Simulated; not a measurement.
**YbI2 (P-3m1): phonon inputs changed**

Which inputs matter for the phonons of YbI2 (P-3m1), and which break the run?

Method: DFT PBEsol+U, scalar-relativistic, plane waves, PAW.

This is a report of a sequence of runs, with most program output left out.

## Step 1: Starting point

It takes space group P-3m1 (No. 164, trigonal). Conventional cell: a = 4.417 Å, b = 4.417 Å, c = 7.105 Å, α = 90.00°, β = 90.00°, γ = 120.00°. Nearest to Yb lie 6 I at 3.11 Å. Nearest to I lie 3 Yb at 3.11 Å. Farther neighbours and most contacts between anions are not listed.

## Step 2: Modes at Γ

The cell comes from relaxations at this level that are not shown. The zone centre comes first: it holds the modes that light can see, as far as symmetry allows. The response to a homogeneous field gives the Born charges and the dielectric tensor.

Contents of input.yaml:

```yaml
crystal:
  lattice:
    - [4.4168717702, 0.0, 0.0]
    - [-2.2084358851, 3.8251231582, 0.0]
    - [0.0, 0.0, 7.1047133531]
  atoms:
    - { symbol: Yb, position: [0.0, 0.0, 0.0] }
    - { symbol: I, position: [0.3333333333, 0.6666666667, 0.7503025151] }
    - { symbol: I, position: [0.6666666667, 0.3333333333, 0.2496974849] }
kpoints:
  mp_grid: { grid: [6, 6, 4] }
hamiltonian:
  xc: pbesol
  hubbard: { sites: [{ species: Yb, l: f, u_eff: 6.0 }] }
scf:
  occupations: { method: fixed }
  convergence: { dr2_threshold: 1.0e-10 }
output:
  eigenvalues: true
phonons:
  method: dfpt
  dielectric: true
  rigid_motions: translations
```

On the command line:

```sh
dft run input.yaml --threads 4 --pin off --max-ram 14336MiB --backend cpu --events-out ev --progress --plain --runs-dir out
```

Run time: 1.7 min. Hardware: 4 threads of Arm Neoverse V1, shared host; peak memory 1.8 GiB; 6.4 min of CPU time.

Numbers from this step:

| Item | Value |
| --- | --- |
| gap on the k-mesh | 2.920 eV |
| volume per atom | 40.01 Å³ |
| sum-rule residual before enforcement | 3.29e-5 eV/Å² |
| miss of the charge sum rule | 0.007994 e |
| estimated error of the dielectric tensor | 0.01202 |
| estimated error of the Born charges | 0.02875 e |
| point group | -3m |
| highest optical mode at the zone centre (no LO-TO term) | 122.9 cm⁻¹ |
| lowest optical zone-centre mode | 73.18 cm⁻¹ |
| mean high-frequency dielectric constant | 4.100 |
| largest Born charge (third of the trace) | 2.137 e |
| mean static dielectric constant | 6.165 |
| top of the zone-centre spectrum with the field | 131.6 cm⁻¹ |

Without the LO-TO term. Patterns of degenerate modes are one choice out of their space. The modes at Γ (shares of kinetic energy by element, %):

```tsv
mode	frequency (cm⁻¹)	symmetry	Yb %	I %
1	0.0	acoustic	41	59
2	0.0	acoustic	41	59
3	0.0	acoustic	41	59
4	73.2	Eg	0	100
5	73.2	Eg	0	100
6	92.8	A1g	0	100
7	93.6	Eu	59	41
8	93.6	Eu	59	41
9	122.9	A2u	59	41
```

Displacements in mode 5 (73.2 cm⁻¹), the largest set to 1:
```
Yb1  0.00  0.00  0.00
I2   0.23  1.00  0.00
I3  -0.23 -1.00  0.00
```

Displacements in mode 7 (93.6 cm⁻¹), the largest set to 1:
```
Yb1  0.37  1.00  0.00
I2  -0.25 -0.68  0.00
I3  -0.25 -0.68  0.00
```

Before it was imposed, the acoustic sum rule was missed by 3.3e-5 eV/Å² and the charge sum rule by 0.0080 e. Small misses are needed for a sound result but don't prove that mesh and cutoff are converged. The lowest optical mode is real, 73.2 cm⁻¹.

## Step 3: The dispersion

Stability and thermal properties need the whole zone. Linear response on a 3×3×2 q mesh gives force constants as far as a supercell of that size would, and the tensors from the zone-centre run are typed in so that the long-range dipole term is interpolated apart.

input.yaml, the sections that differ from step 2:

```yaml
phonons:
  method: dfpt
  qmesh: [3, 3, 2]
  temperatures: { t_max: 1000, t_step: 50 }
  qpath:
    path:
      - [[0.0, 0.0, 0.0], [0.5, 0.0, 0.0], [0.33333333, 0.33333333, 0.0], [0.0, 0.0, 0.0], [0.0, 0.0, 0.5], [0.5, 0.0, 0.5], [0.33333333, 0.33333333, 0.5], [0.0, 0.0, 0.5]]
      - [[0.5, 0.0, 0.5], [0.5, 0.0, 0.0]]
      - [[0.33333333, 0.33333333, 0.5], [0.33333333, 0.33333333, 0.0]]
    npoints: 10
  non_analytic_term:
    high_frequency_dielectric_tensor: [[4.3128, 0.0, 0.0], [0.0, 4.3128, 0.0], [0.0, 0.0, 3.6744]]
    born_effective_charges:
      - { species: Yb, tensor: [[2.4953, 0.0, 0.0], [0.0, 2.4953, 0.0], [0.0, 0.0, 1.4213]] }
      - { species: I, tensor: [[-1.2476, 0.0, 0.0], [0.0, -1.2476, 0.0], [0.0, 0.0, -0.7106]] }
      - { species: I, tensor: [[-1.2476, 0.0, 0.0], [0.0, -1.2476, 0.0], [0.0, 0.0, -0.7106]] }
    source: "zone-centre run at this cell"
# crystal, kpoints, hamiltonian, scf, output: as in step 2
```

It took 6.5 min on 4 threads; peak memory 3.1 GiB; 24 min of CPU time.

Numbers from this step:

```
sum-rule residual before enforcement                       : 1.21e-4 eV/Å²
lowest frequency on the path                               : 0 cm⁻¹
highest frequency on the path or at a solved wavevector    : 131.9 cm⁻¹
mean frequency                                             : 74.1 cm⁻¹
Debye temperature (second moment)                          : 149 K
logarithmic mean frequency                                 : 65.2 cm⁻¹
lowest mode on the q mesh (acoustic modes at Γ apart)      : 10.05 cm⁻¹
zero-point energy per atom                                 : 13.79 meV
heat capacity at 300 K                                     : 24.64 J/(mol atoms K)
vibrational entropy at 300 K                               : 54.10 J/(mol atoms K)
edges of the widest gap between branches, on path and mesh : 56.9, 71.7 cm⁻¹
```

Frequencies (cm⁻¹) solved at each irreducible wavevector; negative means imaginary. Frequencies by wavevector, by row:

```tsv
q in reciprocal lattice units	star	mode 1	mode 2	mode 3	mode 4	mode 5	mode 6	mode 7	mode 8	mode 9
0 0 0	1	0	0	0	73.2	73.2	92.8	93.6	93.6	122.9
0 0 -0.5	1	10.1	10.1	18.3	72.2	72.2	90.4	94	94	131.9
0 0.3333 0	6	24.9	32.1	51.6	71.7	82.4	88.7	95.9	102.7	120.5
0 0.3333 -0.5	6	24.3	31.8	50	72.2	83.7	88.8	95.8	103.2	117.7
0.3333 0.3333 0	2	29.5	53.2	53.2	77.9	77.9	86.1	97.3	109.1	109.1
0.3333 0.3333 -0.5	2	31.1	54.3	54.3	76.2	76.2	85.5	97.8	109.7	109.7
```

Symmetry leaves 6 wavevectors to solve. The lowest mode among them, the acoustic zeros apart, lies at q = (0, 0, -0.5) and is real, 10.1 cm⁻¹.

## Step 4: Test: three SCF iterations

The change under test: three SCF iterations. The ground state may not be reached. Against the base run the input also has no typed dielectric and Born tensors and no q mesh.

input.yaml, the sections that differ from step 3:

```yaml
scf:
  occupations: { method: fixed }
  convergence: { dr2_threshold: 1.0e-10 }
  max_iter: 3
phonons:
  method: dfpt
# crystal, kpoints, hamiltonian, output: as in step 3
```

Elapsed: 4.3 s, on 4 threads; peak memory 0.56 GiB.

The run stopped without converging, so none of its numbers is a property of the system.

The program's message: “did not converge after 3 iterations: dr2 = 2.32e-1 (threshold 1.00e-10), under the density mixer `msr1`, which `scf.mixing.algorithm: auto` chose by the deck's other keys (type `scf.mixing.algorithm: …”

The fault put into the input: too few SCF iterations.

## Step 5: Test: symmetry off

The change under test: symmetry off. The result should not change, only the cost. Against the base run the input also has no typed dielectric and Born tensors and no q mesh.

Edit input.yaml of step 4 so:

```diff
@@ -9,2 +9,3 @@
     - { symbol: I, position: [0.6666666667, 0.3333333333, 0.2496974849] }
+  symmetry: { detect: false }
 kpoints:
@@ -17,3 +18,2 @@
   convergence: { dr2_threshold: 1.0e-10 }
-  max_iter: 3
 output:
```

Wall time 3.2 min (4 threads); peak memory 3.8 GiB; 12 min of CPU time.

Numbers from this step:

```yaml
sum_rule_residual_before_enforcement: 2.86e-5 eV/Å²
```

Without the LO-TO term. Patterns of degenerate modes are one choice out of their space. The modes at Γ (shares of kinetic energy by element, %):

```tsv
mode	frequency (cm⁻¹)	symmetry	Yb %	I %
1	0.0	acoustic	41	59
2	0.0	acoustic	41	59
3	0.0	acoustic	41	59
4	73.2	Eg	0	100
5	73.2	Eg	0	100
6	92.8	A1g	0	100
7	93.6	Eu	59	41
8	93.6	Eu	59	41
9	122.9	A2u	59	41
```

With symmetry off the modes at Γ move by less than 0.1 cm⁻¹.

## Step 6: What came out

```
highest optical mode at the zone centre (no LO-TO term), base         : 123 cm⁻¹
lowest optical zone-centre mode, base                                 : 73.2 cm⁻¹
highest optical mode at the zone centre (no LO-TO term), symmetry off : 123 cm⁻¹
lowest optical zone-centre mode, symmetry off                         : 73.2 cm⁻¹
```

What this shows: With three SCF iterations the run did not converge: too few SCF iterations. With symmetry off the modes at Γ move by less than 0.1 cm⁻¹. The program warns that the interpolation holds no quadrupole term, so branches close to Γ can be off in this crystal. Spin-orbit coupling is left out, which can matter for the heavy elements here. These are harmonic frequencies at zero temperature: anharmonic shifts, linewidths and thermal expansion are left out.

[Logs are printed without paths, hosts, clocks, repeated set-up lines and the standing remarks that a program may print on its own settings, such as how far it seeks lower states.]

[Hosts, paths, dates, database ids (printed as entryN), source tags and the programs' standing remarks are cut or masked in the printed files.]
